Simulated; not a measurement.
# Se_P in BP (F-43m), charge +1, part 2 of 2

How does the lattice of BP (F-43m) respond to Se_P at charge +1, and which states lie at the filling edge? The model is a cell of 54 host atoms with 1 P taken out and 1 Se put in.

Plane-wave PAW DFT, r2SCAN; relaxation and single points of a defect supercell at fixed charge in a uniform background.

So far: Set-up; Relaxing the atoms, r2SCAN.

### 3. Single point on the relaxed structure

Level of this step: plane-wave PAW DFT, r2SCAN; single point of a charged defect supercell on the structure relaxed with r2SCAN; PAW set soft_1.

This run also reports how far each state near the gap is spread.

qp1.point/input.yaml reads:

```yaml
crystal:
  checkpoint: "../qp1.relax.run"
  host: checkpoint
total_charge: 1
basis:
  ecutwfc: 500
  xc_grid: 2
hamiltonian:
  xc: r2scan
  pseudopotentials: { kind: paw, paw: { folder: soft_1 } }
kpoints:
  mp_grid: { grid: [2, 2, 2], shift: [0.5, 0.5, 0.5] }
scf:
  occupations: { method: fixed }
  max_iter: 60
output:
  forces: true
  eigenvalues: true
  charged_corrections:
    epsilon: 9.31
    static_epsilon: 9.42
    defect_position: [0.25, 0.583333, 0.583333]
  eigenstates: { localisation: true }
  populations: true
  band_densities: [{ bands: [v1, v1] }, { bands: [c1, c1] }]
  write_density: true
  write_potential: true
  volumetric_format: npy
checkpoint:
  read: "../qp1.relax.run"
  write: "../qp1.point.run"
  compress: false
  write_wavefunctions: false
  write_every: 100000
```

Command:

```console
$ dft run input.yaml --threads 4 --pin off --max-ram 7536MiB --backend cpu --events-out ev --progress --plain --runs-dir out
```

Numbers of over 12 decimals in the logs are rounded to 6 here.

What it wrote:

```text
[...]
Warning: at least one further symmetry operation maps every atom of the structure, as the run holds it, onto an atom to within 2.50e-5 (fractional), and is not used: no operation is sought that the atoms, as the run holds them, miss by more than 2.00e-5, [...]
crystal.checkpoint: the structure is that of <dir>, a `relax` run, at its step 6: its result, under r2scan at a charge of 1 e; 54 atoms read, 0 with a starting moment; crystal.structure_sha256 for this input is
[...]
Crystal: 54 atoms, lattice volume = 630.129 Å³
Basis set: ecut = 500 eV, 16049 PW (Γ), exchange–correlation on 144×144×144 points (8 copies of the dense FFT grid, shifted against one another)
Bands: 167, of which v1, the nominal top of the filled ones, is band 113 counted from 1 (112 counted from 0)
Symmetry: 1 space group operations
[...]
k-points: 4 of 8 (time reversal used)
[...]
SCF iter   1: F=—  HF=-29477.929962 eV  |F-HF|=—  |Δ(HF+E_count)|=         —  Δρ=1.61e-6  dr2=1.69e-8  dr2_τ=2.79e-10  ethr=2.36e-11  ⟨swp⟩=3.0  Hψ=1581  notcnv=0
[...]
SCF iter   2: F=-29477.929962 eV  HF=-29477.929962 eV  |F-HF|=2.54e-9  |Δ(HF+E_count)|=   4.42e-9  Δρ=1.04e-6  dr2=6.87e-9  dr2_τ=1.09e-10  ethr=7.46e-12  ⟨swp⟩=8.0  Hψ=3315  notcnv=0
SCF 1 converged in 2 iterations: F = -29477.929962 eV  dr2 = 6.87e-9
[...]
SCF converged after 2 iterations
Free energy (F): -29477.929962 eV
[...]
Internal energy: -29477.929962 eV  (E = F + TS)
E sigma→0 (E₀):  -29477.929962 eV
Fermi energy:    9.117152 eV
[...]
--- Forces (eV/Å), atoms counted from 1 ---
  atom   1  B     -0.00062304     0.00005968    -0.00011325
  atom   2  P      0.00137023    -0.00043815    -0.00014797
  [... 3 atoms left out ...]
  atom   6  P      0.00159637    -0.00131135     0.00161520
  [... 3 atoms left out ...]
  atom  10  Se    -0.00249331     0.00248720     0.00001318
  [... 1 atom left out ...]
  atom  12  P     -0.00023043    -0.00138983    -0.00003988
  [... 4 atoms left out ...]
  atom  17  B     -0.00343557     0.00260669     0.00310022
  [... 4 atoms left out ...]
  atom  22  P      0.00220839    -0.00112694     0.00141729
  [... 3 atoms left out ...]
  atom  26  P      0.00050743     0.00059378     0.00084483
  [... 1 atom left out ...]
  atom  28  P      0.00003935    -0.00136112    -0.00078877
  atom  29  B      0.00001622    -0.00091289    -0.00048209
  [... 3 atoms left out ...]
  atom  33  B      0.00395956     0.00277276    -0.00421027
  [... 1 atom left out ...]
  atom  35  B     -0.00127725    -0.00213973    -0.00161095
  [... 19 atoms left out ...]
  max |Σ_I F_I| component: 1.78e-3 eV/Å
--- Charged-cell corrections in eV (Makov–Payne, q = +1.000 e, ε = 9.310 of the electrons, 9.420 with the ions) ---
[...]
E_corr1          = +0.260537  (monopole, q²α_M/2εL)
  F Makov-Payne    = n/a  (the rows are of the electrons' constant alone; dft place-levels tells what screens the charge)
[...]
--- Band table (eV) ---
[...]
[... further k-points left out ...]
--- Löwdin populations: 54 sites ---
  site symbol       q [e]
     0      B      3.6255
     1      P      4.2858
  [... 3 atoms left out ...]
     5      P      4.2876
  [... 3 atoms left out ...]
     9     Se     15.2012
  [... 1 atom left out ...]
    11      P      4.2874
  [... 4 atoms left out ...]
    16      B      3.5570
  [... 4 atoms left out ...]
    21      P      4.2876
  [... 3 atoms left out ...]
    25      P      4.2876
  [... 1 atom left out ...]
    27      P      4.2874
    28      B      3.5570
  [... 3 atoms left out ...]
    32      B      3.5569
  [... 1 atom left out ...]
    34      B      3.5571
  [... 19 atoms left out ...]
  spilling = 0.007681 (of n_electrons = 226.000000)
--- Band densities, each state counted as filled ---
  window                                       electrons  max residual (eV)  cut levels
  bands: [v1, v1]                               2.000000             2.0e-9           1
  bands: [c1, c1]                               2.000000             3.5e-5           0
```

Elapsed: 24 s, on 4 threads of Arm Neoverse V2, shared host; peak memory 2.7 GiB.

From eigenstates.tsv, first k-point; energies on the run's zero. The participation number counts the atoms that a state is spread over, of 54; bands count from 0.

```
spin  band  energy (eV)  occupation  participation  largest share on  share
both   107        7.818        2.00           46.6                B5   0.03
both   108        8.158        2.00           52.8               B15   0.02
both   109        8.158        2.00           52.8               B27   0.02
both   110        8.342        2.00           51.8                B9   0.03
both   111        9.117        2.00           52.5                B9   0.02
both   112        9.117        2.00           52.5                B9   0.02
both   113       11.008        0.00           42.9              Se10   0.05
both   114       11.181        0.00           52.5              Se10   0.03
both   115       11.181        0.00           52.5              Se10   0.03
both   116       11.385        0.00           43.9              Se10   0.06
both   117       11.526        0.00           49.9               B33   0.03
```

Under r2SCAN at the first k-point of a 2×2×2 shifted mesh, the highest filled state is spread over 53 of 54 atoms, and the lowest empty one, 1.89 eV above it, is spread over 43 of 54 atoms.

Löwdin populations of the atoms near the centre, and their excess over far atoms of the same element, which can also hold differences between inequivalent host sites (the log counts sites from 0):

```
atom  distance from the centre (Å)  electrons  excess
Se10                          0.00     15.201       -
 B29                          2.06      3.557  -0.067
 B33                          2.07      3.557  -0.067
 B35                          2.07      3.557  -0.067
 B17                          2.07      3.557  -0.067
 P22                          3.22      4.288   0.003
  P6                          3.22      4.288   0.003
 P28                          3.23      4.287   0.003
```

Smooth density of the highest filled band in the ac plane at fractional y = 0.583, through the centre, with atoms of P and Se within 0.45 Å of it.

Ten even steps from '_' (-0.10 × 1e-2 Å⁻³) to '@' (1.31 × 1e-2 Å⁻³), each cell a mean:
```
..--**%%@@**::..__..::**%%@@##::......::++##%%++::..__
__..::++**++..........::==**++::........::==**==......
..__....::::..::--..__....::::::----::......::::..::--
==..____....::**##==..____....--##%%++::____....--**##
++::..______::++##**--..____..::**@@##--..____..::++%%
**--....____..--++**==::..____..==####==::..____..--**
==--::......__..::====--::::..__..--++++--::::......--
::::::------..__..::==++**++--..__..::==++**++--..__..
__..::--++==::..____::==**##++::..__..::==##%%++::..__
..__..::--::____......::--++==..........::==**==......
::..__..........::::..__....::::----::......::::::----
++::______....--==--..______..--##%%==::____....--##%%
##--..______..--==--::..____..::**@@##--..____..--**@@
##==::..____....::--::....____..==####==::..____..==##
****==--::..__....::----::....__..==**++==--::..__..--
--++####**--..__..::==++**++--..__..--++####**--..__..
..--**%%@@**::..__..::++####++::..__..--**%%@@**::..__
__..::++**++..........::==++==......__..::++**++::....
::......::::..::--::......::::..::::........::::::----
==..____....--**##==..____....--**##==..____....--##%%
##--..____..::++%%**--..____..::++%%**--..____..::**@@
##==::..____..--++**--::..____..--****--....____..==##
**++==--::..__..--==++==--::..__..--++==--::::......==
--**####**--..__..::++####**--......::==++**++--..__..
```
Columns run along a (9.6 Å), rows up along c (9.6 Å). Atoms in or near the plane, at fractional coordinates: P at (0.25, 0.25), Se at (0.25, 0.58), P at (0.25, 0.92), P at (0.59, 0.25), P at (0.59, 0.58), P at (0.58, 0.92), P at (0.92, 0.25), P at (0.92, 0.58), P at (0.91, 0.92).

Smooth density of the lowest empty band in the ac plane at fractional y = 0.583, through the centre, with atoms of P and Se within 0.45 Å of it.

Ten even steps from '_' (-0.33 × 1e-2 Å⁻³) to '@' (2.25 × 1e-2 Å⁻³), each cell a mean:
```
........::::::::::::::::::::::::::::::::::::::::::....
......::::::....::::....::::::....::::....::--::......
--::::::--==--::::::....::::----..::::::..::--==--::--
====------====::::::::::::::----::::::::::::::----::--
======--------::..::::::::::::::::::::::::::::::::::::
--====----::::::..::----::::::....::::::::::::::::..::
--++==--::::::....::::--::::::....::::::::::::::::....
::==--::------::::..::::::::::::::::::::::::::::::....
::::::::==++====--::......::::::::::::::::::::::::....
::....::++##____==--::::::----....::::....::----......
::::::::++@@**::==--::::--====--..::::::..::--==--..::
::::::::--**%%**++--::::----====::::--::::::::----::::
::::::::::::----::::----------::::::----::::::::::::::
::----::::::....::--======----::..::::----::::::::..::
::----::::::::..::==++++====--::....::----::::::......
::::::::::::::::::::------====--....::----::::::......
....::::::::::........::::::--::....::::::::..........
......::::::............::::::......::::..::::::......
::..::::--==--::::::::::::--==--::::::::::::::----....
::::::::::--==--::::::::::::--==::::::::::::::----::..
::::::::::::::::::::::::::::::::::::----::::::::::::..
::----::::::....::::::::::::::..::::====--::::::::..::
--------::::....::::::::::::::....::==++==--::::::::::
::::--::----::::::::::::::::::::::::--====----::::::::
```
Columns run along a (9.6 Å), rows up along c (9.6 Å). Atoms in or near the plane, at fractional coordinates: P at (0.25, 0.25), Se at (0.25, 0.58), P at (0.25, 0.92), P at (0.59, 0.25), P at (0.59, 0.58), P at (0.58, 0.92), P at (0.92, 0.25), P at (0.92, 0.58), P at (0.91, 0.92).

Electrostatic potential energy in the ac plane at fractional y = 0.583, through the centre, with atoms of P and Se within 0.45 Å of it. With pseudopotentials it is smooth inside the atoms' cores, unlike the true potential.

Ten even steps from '0' (-40 eV) to '9' (11 eV), each cell a mean:
```
888850026888851026888850026
799961002799961002799961001
589984000589984000589984000
689998533689998522589998533
899999987899999987899999987
899999998899999998899999998
789988898778999998779999998
778865678778875578778875678
888857866888851026888851026
799867996699961002799961002
589986897589984000489984000
689998666589998522589998522
899999877789999987899999987
899999998899999998899999998
779999998789999998779999998
778875678778875578778875578
888851026888851026888851026
799960002799961002799961002
589984000589984000489984000
689998522589998522589998522
899999987899999987899999987
899999998899999998899999998
779998998779999998779998998
768875578768875588768875578
```
Columns run along a (9.6 Å; values clipped at the 3rd and 97th percentile), rows up along c (9.6 Å). Atoms in or near the plane, at fractional coordinates: P at (0.25, 0.25), Se at (0.25, 0.58), P at (0.25, 0.92), P at (0.59, 0.25), P at (0.59, 0.58), P at (0.58, 0.92), P at (0.92, 0.25), P at (0.92, 0.58), P at (0.91, 0.92).

From the caveats of place-levels on the r2SCAN run of this state at a 2×2×2 shifted mesh, each cut to its opening words:

- charge +1: it parts from the run at its places by a charge that spreads by about 2.7 Å along one vector (1.4 Å or more is wide), by its potential at epsilon 9.31, taken [...]
- charge +1: its alignment with the host at atomic sites is doubtful: the mean over the far sites moves by -0.0536 eV from their farther parts to their nearer, more than [...]

### 4. Outcome

| Property | Result |
| --- | --- |
| charge | +1 |
| total moment | none, the run has no spin polarisation |
| energy gained in the first finished relaxation of this state as set up | 1.85 eV, from the randomly displaced start |
| largest displacement from the ideal sites | 0.10 Å |
| neighbours of Se10 | B 2.07, B 2.07, B 2.07, B 2.07, P 3.23, P 3.23, P 3.23, P 3.23, P 3.23, P 3.23, P 3.23, P 3.23, P 3.23, P 3.23 Å |
| move of Se10 off its site | 0.00 Å |
| highest filled state at the first k-point | spread over 53 of 54 atoms |
| lowest empty state at the first k-point | 1.89 eV above it, spread over 43 of 54 atoms |

What this shows: At charge +1 the cell relaxes by 1.85 eV from its start (a figure that depends in part on that start) in its first finished relaxation; after the last one (r2SCAN) atoms stand up to 0.10 Å from the ideal sites; at the first k-point the highest filled state is spread over 53 of 54 atoms and the lowest empty one lies 1.89 eV above it. place-levels (r2SCAN) holds charge +1 at 0 μB, and puts (+1/0) at 1.38 eV above the valence top, with a gap of 1.41 eV. The energy fell by 1.851 eV from the randomly displaced start; against the sites as typed, B35 ends farthest off, by 0.10 Å, once the mean shift is taken out. Against a neutral run at the same places, place-levels reads the difference in charge as wide (2.72 Å where it is widest against the cell, wide from 1.36 Å); the carrier so read can be that of either run. What this leaves open: r2SCAN makes the gap too small and tends to spread out bound carriers.

[Logs are printed without paths, hosts, clocks, repeated set-up lines and the standing remarks that a program may print on its own settings, such as how far it seeks lower states.]

[Hosts, paths, dates, database ids (printed as entryN), source tags and the programs' standing remarks are cut or masked in the printed files.]

[A defect's name tells the site on which it was built; relaxed atoms can leave that site.]

[For some hosts the program warned that the k-mesh of the response run may be too coarse for force constants and the static dielectric constant; such warnings are not shown here.]
